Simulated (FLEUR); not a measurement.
# CrIr3: which magnetic order is lowest, part 2 of 4

Aim: find out whether CrIr3 carries moments, and which collinear order costs least.

FLEUR MaX-R8.1; PBE; all-electron FLAPW, Dirac cores, scalar-relativistic bands.

So far, largest spin moment in the muffin-tin sphere (μB): step 2 (order 1, typed as ferro +) 1.78.

## 3. Start 2: antiferro q=(1/2,1/2,1/2) +-

Another pattern of signs weighs the neighbour shells otherwise.

The cell is doubled to 8 atoms to hold this order. The mesh is halved along the doubled vector, so that both cells sample the same points. The k list default-1 (kpts.xml, not shown) is a Γ-centred 4×8×8 mesh.

inp.xml reads:

```
<?xml version="1.0" encoding="UTF-8" standalone="no"?>
<fleurInput fleurInputVersion="0.39">
   <comment>
      CrIr3
   </comment>
   <calculationSetup>
      <cutoffs Kmax="3.6" Gmax="10.8" GmaxXC="10.8" numbands="0"/>
      <scfLoop itmax="90" minDistance="0.00002" maxIterBroyd="15" imix="Anderson" alpha="0.05" precondParam="0.0" spinf="2.0" sdNocoIR="T"/>
      <coreElectrons ctail="T" frcor="F" kcrel="0" coretail_lmax="0"/>
      <xcFunctional name="pbe" relativisticCorrections="F"/>
      <magnetism jspins="2"/>
      <soc l_soc="F" theta="0.0" phi="0.0" spav="F"/>
      <expertModes spex="0" secvar="F"/>
      <geometryOptimization l_f="F" forcealpha="1.0" forcemix="BFGS" epsdisp="0.00001" epsforce="0.00001"/>
      <ldaU l_linMix="F" mixParam="0.05" spinf="1.0"/>
   </calculationSetup>
   <cell>
      <bzIntegration valenceElectrons="118.0" mode="hist" fermiSmearingEnergy="0.00183747">
         <kPointListSelection listName="default-1"/>
         <xi:include xmlns:xi="http://www.w3.org/2001/XInclude" href="kpts.xml"> </xi:include>
      </bzIntegration>
      <xi:include xmlns:xi="http://www.w3.org/2001/XInclude" href="sym.xml"> </xi:include>
      <bulkLattice scale="1.0">
         <bravaisMatrix>
            <row-1>   14.4153502254545547     0.0000000000000000     0.0000000000000000</row-1>
            <row-2>    7.2076751127272773     7.2076751127272773     0.0000000000000000</row-2>
            <row-3>    7.2076751127272773     0.0000000000000000     7.2076751127272773</row-3>
         </bravaisMatrix>
      </bulkLattice>
   </cell>
   <atomSpecies>
      <species name="Chromium (2.500" element="Cr" atomicNumber="24">
         <mtSphere radius="2.48" gridPoints="819" logIncrement="0.015"/>
         <atomicCutoffs lmax="10" lnonsphr="8"/>
         <electronConfig flipSpins="F">
            <coreConfig>(1s1/2) (2s1/2) (2p1/2) (2p3/2)</coreConfig>
            <valenceConfig>(3s1/2) (3p1/2) (3p3/2) (4s1/2) (3d3/2) (3d5/2)</valenceConfig>
            <stateOccupation state="(4s1/2)" spinUp="0.5" spinDown="0.5"/>
            <stateOccupation state="(3d3/2)" spinUp="1.0" spinDown="1.0"/>
            <stateOccupation state="(3d5/2)" spinUp="2.75" spinDown="0.25"/>
         </electronConfig>
         <energyParameters s="4" p="4" d="3" f="4"/>
         <lo type="SCLO" l="0" n="3" eDeriv="0"/>
         <lo type="SCLO" l="1" n="3" eDeriv="0"/>
      </species>
      <species name="Chromium (-2.500" element="Cr" atomicNumber="24">
         <mtSphere radius="2.48" gridPoints="819" logIncrement="0.015"/>
         <atomicCutoffs lmax="10" lnonsphr="8"/>
         <electronConfig flipSpins="F">
            <coreConfig>(1s1/2) (2s1/2) (2p1/2) (2p3/2)</coreConfig>
            <valenceConfig>(3s1/2) (3p1/2) (3p3/2) (4s1/2) (3d3/2) (3d5/2)</valenceConfig>
            <stateOccupation state="(4s1/2)" spinUp="0.5" spinDown="0.5"/>
            <stateOccupation state="(3d3/2)" spinUp="1.0" spinDown="1.0"/>
            <stateOccupation state="(3d5/2)" spinUp="0.25" spinDown="2.75"/>
         </electronConfig>
         <energyParameters s="4" p="4" d="3" f="4"/>
         <lo type="SCLO" l="0" n="3" eDeriv="0"/>
         <lo type="SCLO" l="1" n="3" eDeriv="0"/>
      </species>
      <species name="Iridium (Ir)" element="Ir" atomicNumber="77">
         <mtSphere radius="2.48" gridPoints="819" logIncrement="0.016"/>
         <atomicCutoffs lmax="10" lnonsphr="8"/>
         <electronConfig flipSpins="F">
            <coreConfig>(1s1/2) (2s1/2) (2p1/2) (2p3/2) (3s1/2) (3p1/2) (3p3/2) (4s1/2) (3d3/2) (3d5/2) (4p1/2) (4p3/2) (5s1/2) (4d3/2) (4d5/2) (4f5/2) (4f7/2)</coreConfig>
            <valenceConfig>(5p1/2) (5p3/2) (6s1/2) (5d3/2) (5d5/2)</valenceConfig>
            <stateOccupation state="(5d3/2)" spinUp="1.400000" spinDown="1.400000"/>
            <stateOccupation state="(5d5/2)" spinUp="2.100000" spinDown="2.100000"/>
         </electronConfig>
         <energyParameters s="6" p="6" d="5" f="5"/>
         <lo type="SCLO" l="1" n="5" eDeriv="0"/>
      </species>
   </atomSpecies>
   <atomGroups>
      <atomGroup species="Chromium (2.500">
         <relPos label="                   1">.0000000000 .0000000000 .0000000000</relPos>
         <force calculate="T" relaxXYZ="TTT"/>
      </atomGroup>
      <atomGroup species="Chromium (-2.500">
         <relPos label="                   2">1.000/2.000 .0000000000 .0000000000</relPos>
         <force calculate="T" relaxXYZ="TTT"/>
      </atomGroup>
      <atomGroup species="Iridium (Ir)">
         <relPos label="                   3">1.000/2.000 1.000/2.000 1.000/2.000</relPos>
         <relPos label="                   4">.0000000000 1.000/2.000 1.000/2.000</relPos>
         <force calculate="T" relaxXYZ="TTT"/>
      </atomGroup>
      <atomGroup species="Iridium (Ir)">
         <relPos label="                   5">.0000000000 1.000/2.000 .0000000000</relPos>
         <relPos label="                   6">1.000/2.000 1.000/2.000 .0000000000</relPos>
         <relPos label="                   7">.0000000000 .0000000000 1.000/2.000</relPos>
         <relPos label="                   8">1.000/2.000 .0000000000 1.000/2.000</relPos>
         <force calculate="T" relaxXYZ="TTT"/>
      </atomGroup>
   </atomGroups>
   <output dos="F" band="F" slice="F">
      <bandDOS minEnergy="-.5*Htr" maxEnergy="0.5*Htr" sigma="0.015" storeEVData="T"/>
      <plotting iplot="0" polar="F">
         <plot TwoD="T" vec1="  1.0  0.0  0.0" vec2="  0.0  1.0  0.0" vec3="  0.0  0.0  1.0" zero="  0.0  0.0  0.0" file="plot"/>
      </plotting>
      <moessbauerParams electricFieldGradient="F" isomerShift="F" coreHyperfine="F" valenceHyperfine="F"/>
   </output>
</fleurInput>
```

crystal.txt reads:

```
CrIr3
&input film=F cartesian=F /
7.62827482660  0.00000000000  0.00000000000
3.81413741330  3.81413741330  0.00000000000
3.81413741330  0.00000000000  3.81413741330
1.8897261246
1.0 1.0 1.0

8
24 0.00000000000  0.00000000000  0.00000000000 : 2.500
24 0.50000000000  0.00000000000  0.00000000000 : -2.500
77 0.50000000000  0.50000000000  0.50000000000
77 0.00000000000  0.50000000000  0.50000000000
77 0.00000000000  0.50000000000  0.00000000000
77 0.50000000000  0.50000000000  0.00000000000
77 0.00000000000  0.00000000000  0.50000000000
77 0.50000000000  0.00000000000  0.50000000000

&kpt div1=4 div2=8 div3=8 gamma=T /
```

Launch:

```console
OMP_NUM_THREADS=1 inpgen -f crystal.txt > inpgen.log  # inp.xml is then edited as shown
OMP_NUM_THREADS=1 mpirun -n 4 fleur_MPI > fleur.log
```

Output:

```text
[banner, memory and clock lines left out]
Welcome to FLEUR        (www.flapw.de)
      MaX-Release 8.1          (www.max-centre.eu)

 ========== k-point set info ==========
 Selected k-point list: default-1
 k-point list type: mesh
 0 x 0 x 0
 Number of k points: 40

 ------------Calculation Setup---------------------------
 Number of PE/node        :            4
 Number of OMP-threads    :            1
 k-points in parallel     :            4
 pe's per k-point         :            1
 No of k-point loops      :           10
 Eigenvalue solver        :       lapack
 Number of basis functions:          657
 Approximate size of matrices (H+S) per k-point:         0.006 GB
 Iteration:     1   Distance:      46.03188745 me/bohr^3
 Iteration:     2   Distance:      25.37837758 me/bohr^3
 Iteration:     3   Distance:      16.80935745 me/bohr^3
 Iteration:     4   Distance:      11.81503814 me/bohr^3
 Iteration:     5   Distance:      10.38279262 me/bohr^3
 Iteration:     6   Distance:       6.69568558 me/bohr^3
 Iteration:     7   Distance:       3.58440044 me/bohr^3
 Iteration:     8   Distance:       2.67666387 me/bohr^3
 Iteration:     9   Distance:       0.49971405 me/bohr^3
 Iteration:    10   Distance:       1.24213292 me/bohr^3
[... 13 iterations left out ...]
 Iteration:    24   Distance:       0.00088559 me/bohr^3
 Iteration:    25   Distance:       0.00073517 me/bohr^3
 Iteration:    26   Distance:       0.00029978 me/bohr^3
 Iteration:    27   Distance:       0.00006816 me/bohr^3
 Iteration:    28   Distance:       0.00003517 me/bohr^3
 Iteration:    29   Distance:       0.00007787 me/bohr^3
 Iteration:    30   Distance:       0.00007163 me/bohr^3
 Iteration:    31   Distance:       0.00006701 me/bohr^3
 Iteration:    32   Distance:       0.00002082 me/bohr^3
 Iteration:    33   Distance:       0.00000947 me/bohr^3

 ********************************************************************
 Run finished successfully
 Stop message:
   all done
 ********************************************************************

--- out.xml (last complete iteration) ---
<iteration numberForCurrentRun="   33" overallNumber="   33">
         [... left out ...]
         <bandgap value="0.0000001033" units="eV"/>
         <sumValenceSingleParticleEnergies value="-40.2144902651" units="Htr"/>
         <FermiEnergy value="0.5377324511" units="Htr"/>
         <valenceDensity>
            <mtCharges spin="1">
               <mtCharge atomType="1" total="7.4612753" s="1.2005377" p="3.2475498" d="2.9668120" f="0.0348501"/>
               <mtCharge atomType="2" total="5.6640518" s="1.1818976" p="3.2209331" d="1.2142901" f="0.0349498"/>
               <mtCharge atomType="3" total="6.7499516" s="0.2612108" p="3.2161917" d="3.2266529" f="0.0353733"/>
               <mtCharge atomType="4" total="6.7499517" s="0.2612108" p="3.2161917" d="3.2266530" f="0.0353733"/>
            </mtCharges>
            <mtCharges spin="2">
               <mtCharge atomType="1" total="5.6640517" s="1.1818976" p="3.2209331" d="1.2142901" f="0.0349498"/>
               <mtCharge atomType="2" total="7.4612753" s="1.2005377" p="3.2475498" d="2.9668120" f="0.0348501"/>
               <mtCharge atomType="3" total="6.7499516" s="0.2612108" p="3.2161917" d="3.2266529" f="0.0353733"/>
               <mtCharge atomType="4" total="6.7499517" s="0.2612108" p="3.2161917" d="3.2266530" f="0.0353733"/>
            </mtCharges>
            <spinDependentCharge spin="1" total="59.0000000" interstitial="5.3749629" mtSpheres="53.6250371"/>
            <spinDependentCharge spin="2" total="59.0000000" interstitial="5.3749629" mtSpheres="53.6250371"/>
            <totalCharge value="118.0000000000"/>
         </valenceDensity>
         [... left out ...]
         <magneticMomentsInMTSpheres units="muBohr">
            <globalMagMoment atomType="1" vec="0.00000   0.00000   1.79722"/>
            <localMagMoment atomType="1" vec="0.00000   0.00000   1.79722"/>
            <globalMagMoment atomType="2" vec="0.00000   0.00000  -1.79722"/>
            <localMagMoment atomType="2" vec="0.00000   0.00000  -1.79722"/>
            <globalMagMoment atomType="3" vec="0.00000   0.00000   0.00000"/>
            <localMagMoment atomType="3" vec="0.00000   0.00000   0.00000"/>
            <globalMagMoment atomType="4" vec="0.00000   0.00000   0.00000"/>
            <localMagMoment atomType="4" vec="0.00000   0.00000   0.00000"/>
         </magneticMomentsInMTSpheres>
         [... left out ...]
         <totalEnergy value="  -109250.7028081110" units="Htr">
            <sumOfEigenvalues value="   -66913.0360179595">
               <coreElectrons value="-66872.8215276944"/>
               <valenceElectrons value="-40.2144902651"/>
            </sumOfEigenvalues>
            <densityCoulombPotentialIntegral value="-188302.1409278284"/>
            <densityEffectivePotentialIntegral value="-191170.6505600133"/>
            <chargeDenXCDenIntegral value="-2192.8805486233"/>
            <FockExchangeEnergyValence value="0.0000000000"/>
            <FockExchangeEnergyCore value="0.0000000000"/>
         [... left out ...]
            <tkbTimesEntropy value="0.0014053778"/>
            <freeEnergy value="-109250.7042134888"/>
            <extrapolationTo0K value="-109250.7035107999"/>
         </totalEnergy>
         <densityConvergence units="me/bohr^3">
            <chargeDensity spin="1" distance="0.0000056925"/>
            <chargeDensity spin="2" distance="0.0000056883"/>
            <overallChargeDensity distance="0.0000063048"/>
            <spinDensity distance="0.0000094749"/>
         </densityConvergence>
      </iteration>
```

Elapsed: 4.1 min, on 4 MPI ranks of Intel Xeon Platinum 8488C (Sapphire Rapids), shared host; peak memory 0.51 GiB.

Spin moment in the muffin-tin sphere by atom:

| atom | spin moment in the muffin-tin sphere (μB) |
| --- | --- |
| Cr1 | 1.80 |
| Cr2 | -1.80 |
| Ir3 | 0.00 |
| Ir4 | 0.00 |
| Ir5 | 0.00 |
| Ir6 | 0.00 |
| Ir7 | 0.00 |
| Ir8 | 0.00 |

This step gave:

| Quantity | Value |
| --- | --- |
| free energy | -2972863.1100 eV |
| program's band gap on this mesh (in a metal only a level spacing) | 1.03e-7 eV |
| magnetization | 0 μB |
| final state | antiferromagnetic |

It lies 76.5 meV a seeded atom over the first start, and its largest moment is 1.80 μB against 1.78 μB.

## 4. Start 3: antiferro q=(0,1/2,1/2) +-

An opposed order shows whether neighbours prefer unlike signs.

The cell is doubled to 8 atoms to hold this order. The mesh is halved along the doubled vector, so that both cells sample the same points. The k list default-1 (kpts.xml, not shown) is a Γ-centred 8×4×8 mesh.

Changes to inp.xml since step 3:

```diff
@@ -24,5 +24,5 @@
          <bravaisMatrix>
-            <row-1>   14.4153502254545547     0.0000000000000000     0.0000000000000000</row-1>
-            <row-2>    7.2076751127272773     7.2076751127272773     0.0000000000000000</row-2>
-            <row-3>    7.2076751127272773     0.0000000000000000     7.2076751127272773</row-3>
+            <row-1>    7.2076751127272773     0.0000000000000000     0.0000000000000000</row-1>
+            <row-2>    0.0000000000000000    14.4153502254545547     0.0000000000000000</row-2>
+            <row-3>    0.0000000000000000     7.2076751127272773     7.2076751127272773</row-3>
          </bravaisMatrix>
@@ -78,3 +78,3 @@
       <atomGroup species="Chromium (-2.500">
-         <relPos label="                   2">1.000/2.000 .0000000000 .0000000000</relPos>
+         <relPos label="                   2">.0000000000 1.000/2.000 .0000000000</relPos>
          <force calculate="T" relaxXYZ="TTT"/>
@@ -82,3 +82,3 @@
       <atomGroup species="Iridium (Ir)">
-         <relPos label="                   3">1.000/2.000 1.000/2.000 1.000/2.000</relPos>
+         <relPos label="                   3">.0000000000 .0000000000 1.000/2.000</relPos>
          <relPos label="                   4">.0000000000 1.000/2.000 1.000/2.000</relPos>
@@ -87,6 +87,9 @@
       <atomGroup species="Iridium (Ir)">
-         <relPos label="                   5">.0000000000 1.000/2.000 .0000000000</relPos>
-         <relPos label="                   6">1.000/2.000 1.000/2.000 .0000000000</relPos>
-         <relPos label="                   7">.0000000000 .0000000000 1.000/2.000</relPos>
-         <relPos label="                   8">1.000/2.000 .0000000000 1.000/2.000</relPos>
+         <relPos label="                   5">1.000/2.000 1.000/4.000 .0000000000</relPos>
+         <relPos label="                   6">1.000/2.000 -1.000/4.000 .0000000000</relPos>
+         <force calculate="T" relaxXYZ="TTT"/>
+      </atomGroup>
+      <atomGroup species="Iridium (Ir)">
+         <relPos label="                   7">1.000/2.000 -1.000/4.000 1.000/2.000</relPos>
+         <relPos label="                   8">1.000/2.000 1.000/4.000 1.000/2.000</relPos>
          <force calculate="T" relaxXYZ="TTT"/>
```

crystal.txt reads:

```
CrIr3
&input film=F cartesian=F /
3.81413741330  0.00000000000  0.00000000000
0.00000000000  7.62827482660  0.00000000000
0.00000000000  3.81413741330  3.81413741330
1.8897261246
1.0 1.0 1.0

8
24 0.00000000000  0.00000000000  0.00000000000 : 2.500
24 0.00000000000  0.50000000000  0.00000000000 : -2.500
77 0.00000000000  0.00000000000  0.50000000000
77 0.00000000000  0.50000000000  0.50000000000
77 0.50000000000  0.25000000000  0.00000000000
77 0.50000000000  0.75000000000  0.00000000000
77 0.50000000000  0.75000000000  0.50000000000
77 0.50000000000  0.25000000000  0.50000000000

&kpt div1=8 div2=4 div3=8 gamma=T /
```

Output:

```text
[banner, memory and clock lines left out]
Welcome to FLEUR        (www.flapw.de)
      MaX-Release 8.1          (www.max-centre.eu)

 ========== k-point set info ==========
 Selected k-point list: default-1
 k-point list type: mesh
 0 x 0 x 0
 Number of k points: 68

 [... set-up left out ...]
 Iteration:     1   Distance:      45.97007576 me/bohr^3
 Iteration:     2   Distance:      25.94698808 me/bohr^3
 Iteration:     3   Distance:      19.86114501 me/bohr^3
 Iteration:     4   Distance:      12.48395805 me/bohr^3
 Iteration:     5   Distance:      11.71415145 me/bohr^3
[...]
<sumOfEigenvalues value="   -66913.6251179867">
               <coreElectrons value="-66873.3334704984"/>
               <valenceElectrons value="-40.2916474883"/>
            </sumOfEigenvalues>
         [... left out ...]
            <freeEnergy value="-109250.6982868055"/>
            <extrapolationTo0K value="-109250.6969980804"/>
         </totalEnergy>
         <densityConvergence units="me/bohr^3">
            <chargeDensity spin="1" distance="0.0000636367"/>
            <chargeDensity spin="2" distance="0.0001079662"/>
            <overallChargeDensity distance="0.0000872215"/>
            <spinDensity distance="0.0001542889"/>
         </densityConvergence>
      </iteration>
```

Elapsed: 6.3 min, on 4 MPI ranks; peak memory 0.59 GiB.

The run was cut off at its time limit.

After 36 cycles the density distance stands at 1.5e-4 me/bohr³, still falling.

(Part 2 of 4 ends here.)

[Logs and program files are shortened in this print: banners, set-up blocks, solver, clock and traceback lines can be left out without a mark of their own.]

[Logs are printed without paths, hosts, clocks, repeated set-up lines and the standing remarks that a program may print on its own settings, such as how far it seeks lower states.]

[Hosts, paths, dates, database ids (printed as entryN), source tags and the programs' standing remarks are cut or masked in the printed files.]

[Where a cell is said to come from a database of computed structures, the database is the Materials Project.]
